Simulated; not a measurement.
# BaZn5 (Cmcm): relaxation for a chemical potential

Wanted: BaZn5 (Cmcm) at rest, in the settings of the defect cells.

Calculated with an electronic-structure code; plane-wave PAW DFT, r2SCAN; relaxation of a reference phase for chemical potentials; PAW set soft_1.

### 1. The starting structure

The structure is orthorhombic, space group Cmcm (No. 63). Conventional cell: a = 10.794 Å, b = 8.285 Å, c = 5.310 Å, α = 90.00°, β = 90.00°, γ = 90.00°. Nearest to Ba lie 17 Zn at 3.40 to 3.78 Å and 2 Ba at 3.80 Å. Nearest to Zn lie 8 Zn at 2.56 to 2.65 Å and 4 Ba at 3.74 to 3.78 Å. Nearest to Zn lie 8 Zn at 2.63 to 2.97 Å and 3 Ba at 3.40 to 3.44 Å. Nearest to Zn lie 7 Zn at 2.56 to 2.94 Å and 3 Ba at 3.42 Å. Farther neighbours are not listed.

### 2. Reference phase

Lattice and positions are set free, within the symmetry that the program keeps.

File r2scan/input.yaml:

```yaml
crystal:
  lattice:
    - [5.3970437, -4.142514, 0.0]
    - [5.3970437, 4.142514, 0.0]
    - [0.0, 0.0, 5.3098907]
  atoms:
    - { symbol: Ba, position: [0.33565091, 0.66434909, 0.25] }
    - { symbol: Ba, position: [0.66434909, 0.33565091, 0.75] }
    - { symbol: Zn, position: [0.20205511, 0.20205511, 0.5] }
    - { symbol: Zn, position: [0.79794489, 0.79794489, 0.0] }
    - { symbol: Zn, position: [0.07976116, 0.92023884, 0.75] }
    - { symbol: Zn, position: [0.92023884, 0.07976116, 0.25] }
    - { symbol: Zn, position: [0.46651791, 0.92166722, 0.75] }
    - { symbol: Zn, position: [0.53348209, 0.07833278, 0.25] }
    - { symbol: Zn, position: [0.07833278, 0.53348209, 0.75] }
    - { symbol: Zn, position: [0.92166722, 0.46651791, 0.25] }
    - { symbol: Zn, position: [0.20205511, 0.20205511, 0.0] }
    - { symbol: Zn, position: [0.79794489, 0.79794489, 0.5] }
basis:
  ecutwfc: 500
  xc_grid: 2
hamiltonian:
  xc: r2scan
  pseudopotentials: { kind: paw, paw: { folder: soft_1 } }
kpoints:
  mp_grid: { grid: [6, 6, 7] }
scf:
  occupations: { method: fermi_dirac, width: 0.05 }
  max_iter: 150
output:
  forces: true
  stress: true
relax:
  f_tol: 0.01
  max_steps: 60
  cell: {}
checkpoint:
  write: "../r2scan.run"
  compress: false
  write_wavefunctions: false
  write_every: 100000
```

On the command line:

```sh
> dft run input.yaml --threads 4 --pin off --max-ram 6594MiB --backend cpu --events-out ev --progress --plain --runs-dir out
```

Numbers of over 12 decimals in the logs are rounded to 6 here.

The program printed:

```text
[... repeated set-up lines and file paths are left out, and long positions are rounded to six places ...]
Engine: dft, x86_64-unknown-linux-gnu
Pseudopotentials: kind: paw
Pseudopotential: Ba, paw, valence charge 10, recommended cutoff 500 eV (meta_gga), soft_1/Ba.paw
Pseudopotential: Zn, paw, valence charge 12, recommended cutoff 500 eV (meta_gga), soft_1/Zn.paw
Functional definition: r2SCAN
  parameter k0 = 0.174
  parameter k1 = 0.065
  parameter a1 = 4.9479
  exchange = r2scan_x(k0 = k0, k1 = k1, a1 = a1)
  correlation = r2scan_c
Crystal: 12 atoms, lattice volume = 237.430 Å³
Basis set: ecut = 500 eV, 6035 PW (Γ), exchange–correlation on 100×100×80 points (8 copies of the dense FFT grid, shifted against one another)
Bands: 84, of which v1, the nominal top of the filled ones, is band 70 counted from 1 (69 counted from 0)
Symmetry: 8 space group operations
Space group: Cmcm (ITA 63), of the structure as read, at distance tolerance 6.2e-5 Å
k-points: 52 of 252
Non-local potential: Ba, projectors of the file, l = 0: 3, l = 1: 2, l = 2: 2, l = 3: 2
Non-local potential: Zn, projectors of the file, l = 0: 2, l = 1: 2, l = 2: 3, l = 3: 1
PAW form: soft (Blöchl's): semilocal exchange-correlation on the pseudo side does not see the compensation charge
PAW frozen core: Ba, regenerated for the run's functional (the file was generated under x = pbe(κ = 0.804, μ = 0.219515), c = pbe(β = 0.066725))
PAW frozen core: Zn, regenerated for the run's functional (the file was generated under x = pbe(κ = 0.804, μ = 0.219515), c = pbe(β = 0.066725))
PAW one-centre angular grid: Ba, 302 points (default); XC on 160 Gauss nodes
PAW one-centre angular grid: Zn, 590 points (default); XC on 160 Gauss nodes
Initial density: superposition of atomic densities (chi_scale 0.1, normalization cell, long waves kept (reshape's long-wave potential 0.02 eV rms))
Initial wavefunctions: pseudopotential atomic-orbital guess
Functional: x = r2scan, c = r2scan; τ floored in thin density (d = 2e-4 eV/Å³)
SCF iter   1: F=—  HF=-45193.575465 eV  |F-HF|=—  |Δ(HF+E_count)|=         —  Δρ=7.35e-2  dr2=2.41e1  dr2_τ=8.38e-2  ethr=3.10e-3  ⟨swp⟩=9.8  Hψ=22394  notcnv=0  defer=89
preconditioner: auto → Kerker (q_TF=auto, 2.498 Å⁻¹)  [metal: Δε(μ)=0.003 eV  Ē_g=8.671 eV  σ=0.050 eV  W_gap=0.01  n_scr=58 (ndim 8)  ℏωp=28.1 eV  f_vac=0.000  D(μ)=6.65/eV (n_scr^D=50)]
SCF iter   2: F=—  HF=-45189.951742 eV  |F-HF|=—  |Δ(HF+E_count)|=    3.62e0  Δρ=3.01e-2  dr2=4.66e0  dr2_τ=4.40e-2  ethr=3.10e-3  ⟨swp⟩=3.3  Hψ=9213  notcnv=0  defer=232
SCF iter   3: F=—  HF=-45189.417353 eV  |F-HF|=—  |Δ(HF+E_count)|=   5.34e-1  Δρ=1.71e-2  dr2=2.62e0  dr2_τ=5.21e-3  ethr=3.10e-3  ⟨swp⟩=2.9  Hψ=8780  notcnv=0  defer=237
SCF iter   4: F=—  HF=-45189.111940 eV  |F-HF|=—  |Δ(HF+E_count)|=   3.05e-1  Δρ=9.84e-3  dr2=2.58e-1  dr2_τ=7.73e-4  ethr=1.87e-3  ⟨swp⟩=4.9  Hψ=8235  notcnv=0  defer=237
SCF iter   5: F=—  HF=-45189.111137 eV  |F-HF|=—  |Δ(HF+E_count)|=   8.03e-4  Δρ=3.82e-3  dr2=3.97e-2  dr2_τ=1.46e-3  ethr=1.84e-4  ⟨swp⟩=3.9  Hψ=9509  notcnv=0  defer=264
SCF iter   6: F=—  HF=-45189.116071 eV  |F-HF|=—  |Δ(HF+E_count)|=   4.93e-3  Δρ=2.70e-3  dr2=9.21e-3  dr2_τ=1.10e-4  ethr=2.84e-5  ⟨swp⟩=2.5  Hψ=7834  notcnv=0  defer=264
SCF iter   7: F=—  HF=-45189.113454 eV  |F-HF|=—  |Δ(HF+E_count)|=   2.62e-3  Δρ=7.42e-4  dr2=2.60e-3  dr2_τ=7.90e-6  ethr=6.58e-6  ⟨swp⟩=2.0  Hψ=7672  notcnv=0  defer=264
SCF iter   8: F=—  HF=-45189.113442 eV  |F-HF|=—  |Δ(HF+E_count)|=   1.13e-5  Δρ=1.61e-4  dr2=1.20e-4  dr2_τ=6.04e-7  ethr=1.86e-6  ⟨swp⟩=2.0  Hψ=7788  notcnv=0  defer=264
SCF iter   9: F=—  HF=-45189.113490 eV  |F-HF|=—  |Δ(HF+E_count)|=   4.80e-5  Δρ=6.69e-5  dr2=1.09e-5  dr2_τ=1.26e-7  ethr=8.58e-8  ⟨swp⟩=2.0  Hψ=7818  notcnv=0  defer=264
SCF iter  10: F=—  HF=-45189.113554 eV  |F-HF|=—  |Δ(HF+E_count)|=   6.32e-5  Δρ=6.93e-5  dr2=6.36e-6  dr2_τ=4.93e-8  ethr=7.78e-9  ⟨swp⟩=2.0  Hψ=7700  notcnv=0  defer=264
SCF iter  11: F=—  HF=-45189.113551 eV  |F-HF|=—  |Δ(HF+E_count)|=   2.76e-6  Δρ=2.01e-5  dr2=1.11e-6  dr2_τ=1.04e-8  ethr=4.54e-9  ⟨swp⟩=2.0  Hψ=7374  notcnv=0  defer=264
SCF iter  12: F=—  HF=-45189.113551 eV  |F-HF|=—  |Δ(HF+E_count)|=   1.17e-7  Δρ=8.33e-6  dr2=1.75e-7  dr2_τ=2.34e-9  ethr=7.91e-10  ⟨swp⟩=2.0  Hψ=7699  notcnv=0  defer=264
SCF iter  13: F=-45189.113551 eV  HF=-45189.113551 eV  |F-HF|=1.87e-9  |Δ(HF+E_count)|=   3.53e-8  Δρ=2.75e-6  dr2=2.74e-8  dr2_τ=2.36e-10  ethr=7.14e-11  ⟨swp⟩=4.0  Hψ=15533  notcnv=0
SCF 1 converged in 13 iterations: F = -45189.113551 eV  dr2 = 2.74e-8
  greatest PAW one-centre occupation: 0.980 electrons in one spin orbital (limit 2), on the Zn atom at site 7 (counted from 0), in its partial waves of l = 2
relax step   1: F+E_penalty+E_count = -45189.11355105 eV  Δ(F+E_penalty+E_count) = +0.000e0 eV  max|allowed force component| = 2.854e-2 eV/Å  Δτ_max = 0.0000 Å  P = -0.450 GPa  Ω = 237.430 Å³  (13 SCF iters, dr2 threshold 1.00e-7 eV, accepted)
[... the SCF cycles and remarks between the steps are left out from here to the last step ...]
relax step   2: F+E_penalty+E_count = -45189.11711739 eV  Δ(F+E_penalty+E_count) = -3.566e-3 eV  max|allowed force component| = 1.659e-2 eV/Å  Δτ_max = 0.0078 Å  P = -0.068 GPa  Ω = 236.038 Å³  energy of the carried Pulay correction = +3.960e-4 eV  (7 SCF iters, dr2 threshold 1.09e-6 eV, accepted)
relax step   3: F+E_penalty+E_count = -45189.11755243 eV  Δ(F+E_penalty+E_count) = -4.350e-4 eV  max|allowed force component| = 6.063e-3 eV/Å  Δτ_max = 0.0044 Å  P = +0.005 GPa  Ω = 235.698 Å³  energy of the carried Pulay correction = +4.930e-4 eV  (9 SCF iters, dr2 threshold 1.86e-8 eV, accepted)
Initial wavefunctions: pseudopotential atomic-orbital guess (no wavefunctions were taken with the density)
iter 1 solved again at ethr=1.08e-7 eV; its pass at ethr=3.10e-3 eV (dr2=1.52e-4 eV) is discarded
SCF iter   1: F=—  HF=-45189.117031 eV  |F-HF|=—  |Δ(HF+E_count)|=         —  Δρ=1.37e-5  dr2=1.36e-7  dr2_τ=6.84e-8  ethr=1.08e-7  ⟨swp⟩=3.6  Hψ=34997  notcnv=0
SCF iter   2: F=—  HF=-45189.117081 eV  |F-HF|=—  |Δ(HF+E_count)|=   4.99e-5  Δρ=1.62e-5  dr2=2.79e-7  dr2_τ=3.10e-9  ethr=9.73e-11  ⟨swp⟩=2.5  Hψ=7762  notcnv=0
SCF iter   3: F=—  HF=-45189.117081 eV  |F-HF|=—  |Δ(HF+E_count)|=   1.03e-9  Δρ=1.67e-6  dr2=1.93e-9  dr2_τ=7.28e-10  ethr=9.73e-11  ⟨swp⟩=2.0  Hψ=7499  notcnv=0
SCF iter   4: F=—  HF=-45189.117081 eV  |F-HF|=—  |Δ(HF+E_count)|=   2.15e-8  Δρ=9.67e-7  dr2=6.82e-10  dr2_τ=2.19e-11  ethr=1.38e-12  ⟨swp⟩=3.0  Hψ=11300  notcnv=0
SCF iter   5: F=-45189.117081 eV  HF=-45189.117081 eV  |F-HF|=0.00e0  |Δ(HF+E_count)|=   3.96e-9  Δρ=2.44e-7  dr2=8.52e-11  dr2_τ=3.81e-12  ethr=1.00e-12  ⟨swp⟩=3.0  Hψ=19367  notcnv=0
SCF 4 converged in 5 iterations: F = -45189.117081 eV  dr2 = 8.52e-11
relax step   4: F+E_penalty+E_count = -45189.11708133 eV  Δ(F+E_penalty+E_count) = +4.711e-4 eV  max|allowed force component| = 6.069e-3 eV/Å  Δτ_max = 0.0000 Å  P = +0.002 GPa  Ω = 235.698 Å³  stress off target by 2.10e-2 GPa  SCF on the basis re-selected at this cell (its energy is not comparable with the rows above)  (5 SCF iters)
basis re-selected at this cell: Δ(F+E_penalty+E_count) = +4.711e-4 eV, ΔP = -0.003 GPa vs the last step (what re-selecting the basis moved, of the pressure what is left beyond the Pulay correction that the steps carried, after the strain that the cell walked [...]
SCF converged after 5 iterations
Free energy (F): -45189.117081 eV
Harris-Foulkes:  -45189.117081 eV  (|F-HF|=0.00e0)
Internal energy: -45189.082987 eV  (E = F + TS)
E sigma→0 (E₀):  -45189.100034 eV
Entropy (-TS):   -0.034095 eV (-2.841 meV/atom)
Fermi energy:    10.008596 eV
--- Per-component energies (eV) ---
  E_band       = 286.942755
  E_kinetic    = 1786.280266
  E_local      = -21616.030252  (includes V_loc(G=0)·N_el)
  E_nonlocal   = 8397.782326
  E_hartree    = 8436.350174
  E_xc         = -1068.034839
  E_vxc        = -798.704595  (∫ρ·V_xc dr)
  E_paw        = -29580.900677  (= ΣΔE_a)
  E_vpaw       = -4398.053442  (= ΣTr[D̂ρ^β])
  E_aug_tail   = 0.000761  (compensation charges beyond the density's cutoff)
  E_vtau       = 42.967666  (kinetic-family band-sum trace: ∫τ·v_τ [+ j·A + Jᵃ·Aᵃ] dr)
  E_ewald      = -11542.845414
  E_core_change = -1.685331  (= ΣΔE_core)
  E_smearing   = -0.034095  (= −TS)
  E_closure    = 0.000000  (closes the sum)
  Σ components = -45189.117081   (vs F -45189.117081, Δ=0.00e0)
--- Forces (eV/Å), atoms counted from 1 ---
  atom   1  Ba     0.00000000    -0.00401286     0.00000000
  atom   2  Ba     0.00000000     0.00401286    -0.00000000
  atom   3  Zn     0.00295366     0.00000000    -0.00000000
  atom   4  Zn    -0.00295366     0.00000000    -0.00000000
  atom   5  Zn     0.00000000     0.00251714    -0.00000000
  atom   6  Zn     0.00000000    -0.00251714     0.00000000
  atom   7  Zn     0.00238071     0.00606864     0.00000000
  atom   8  Zn    -0.00238071    -0.00606864    -0.00000000
  atom   9  Zn    -0.00238071     0.00606864    -0.00000000
  atom  10  Zn     0.00238071    -0.00606864     0.00000000
  atom  11  Zn     0.00295366    -0.00000000     0.00000000
  atom  12  Zn    -0.00295366    -0.00000000     0.00000000
  max |Σ_I F_I| component: 6.94e-18 eV/Å
--- Stress (GPa, compression-positive) ---
        0.020957      -0.000000      -0.000000
       -0.000000       0.000327       0.000000
       -0.000000       0.000000      -0.014702
  P = ⅓ Tr σ = 0.0022 GPa (0.022 kbar)
--- Relaxed structure (3 steps of the walk, 3 accepted, 1 SCFs on fresh bases) ---
  F+E_penalty+E_count = -45189.11708133 eV   max|allowed force component| = 6.069e-3 eV/Å   (the final SCF, on the basis selected at the relaxed cell)
  cell:  # Å, volume = 235.6983 Å³
    - [5.386138, -4.142062, 0.0]
    - [5.386138, 4.142062, 0.0]
    - [0.0, 0.0, 5.282413]
  atoms:
    - { symbol: Ba, position: [0.335251, 0.664749, 0.25] }
    - { symbol: Ba, position: [0.664749, 0.335251, 0.750000] }
    - { symbol: Zn, position: [0.202384, 0.202384, 0.5] }
    - { symbol: Zn, position: [0.797616, 0.797616, 0] }
    - { symbol: Zn, position: [0.080147, 0.919853, 0.750000] }
    - { symbol: Zn, position: [0.919853, 0.080147, 0.25] }
    - { symbol: Zn, position: [0.466075, 0.922170, 0.750000] }
    - { symbol: Zn, position: [0.533925, 0.077830, 0.25] }
    - { symbol: Zn, position: [0.077830, 0.533925, 0.750000] }
    - { symbol: Zn, position: [0.922170, 0.466075, 0.25] }
    - { symbol: Zn, position: [0.202384, 0.202384, 0] }
    - { symbol: Zn, position: [0.797616, 0.797616, 0.5] }
```

The job ended after 79 s (4 threads of Intel Xeon Platinum 8488C (Sapphire Rapids), shared host; peak memory 1.8 GiB; 4.9 min of CPU time).

Step by step:

```tsv
step	energy less that of the first step (eV)	largest force component (eV/Å)	pressure (GPa)	volume (Å³)
1	0.0000	0.0285	-0.45	237.43
2	-0.0036	0.0166	-0.07	236.04
3	-0.0040	0.0061	0.00	235.70
4*	-0.0035	0.0061	0.00	235.70
```

Relaxation steps marked * repeat the geometry before them on a plane-wave basis chosen anew for their cell, so energy and pressure can jump there.

Forces are held to the 8 operations that the run works with; a distortion that breaks them can't arise in this run.

```tsv
conventional cell, symmetrised	before	after	change
a (Å)	10.794	10.772	-0.2 %
b (Å)	8.285	8.284	-0.0 %
c (Å)	5.310	5.282	-0.5 %
volume (Å³/atom)	19.79	19.64	-0.7 %
```

Final coordinates:

```xyz
12
Lattice="5.3861 -4.1421 0.0000 5.3861 4.1421 0.0000 0.0000 0.0000 5.2824" Properties=species:S:1:pos:R:3 pbc="T T T"
Ba    5.3861    1.3648    1.3206
Ba    5.3861   -1.3648    3.9618
Zn    2.1801    0.0000    2.6412
Zn    8.5921    0.0000    0.0000
Zn    5.3861    3.4781    3.9618
Zn    5.3861   -3.4781    1.3206
Zn    7.4773    1.8892    3.9618
Zn    3.2950   -1.8892    1.3206
Zn    3.2950    1.8892    3.9618
Zn    7.4773   -1.8892    1.3206
Zn    2.1801    0.0000    0.0000
Zn    8.5921    0.0000    2.6412
```

This step gave:

```yaml
energy_per_atom_on_the_program_s_zero: -3765.7583 eV
```

The relaxation ends with a largest force component of 0.0061 eV/Å and a pressure of 0.00 GPa.

### 3. Summary of results

```json
{"formation energy from Ba (bcc) and Zn (hcp)": "-0.262 eV/atom", "volume per atom, start and end": "19.79 and 19.64 Å³", "cell vectors at the end, lengths": "6.795, 6.795, 5.282 Å"}
```

What this shows: The cell shrank by 0.7 % in volume. The energy per atom is on the program's own zero and has a meaning only in differences between runs alike.

[Logs are printed without paths, hosts, clocks, repeated set-up lines and the standing remarks that a program may print on its own settings, such as how far it seeks lower states.]

[Elemental Th, Pa, Ac and Ra were run at their measured lattice, without relaxation.]

[Hosts, paths, dates, database ids (printed as entryN), source tags and the programs' standing remarks are cut or masked in the printed files.]
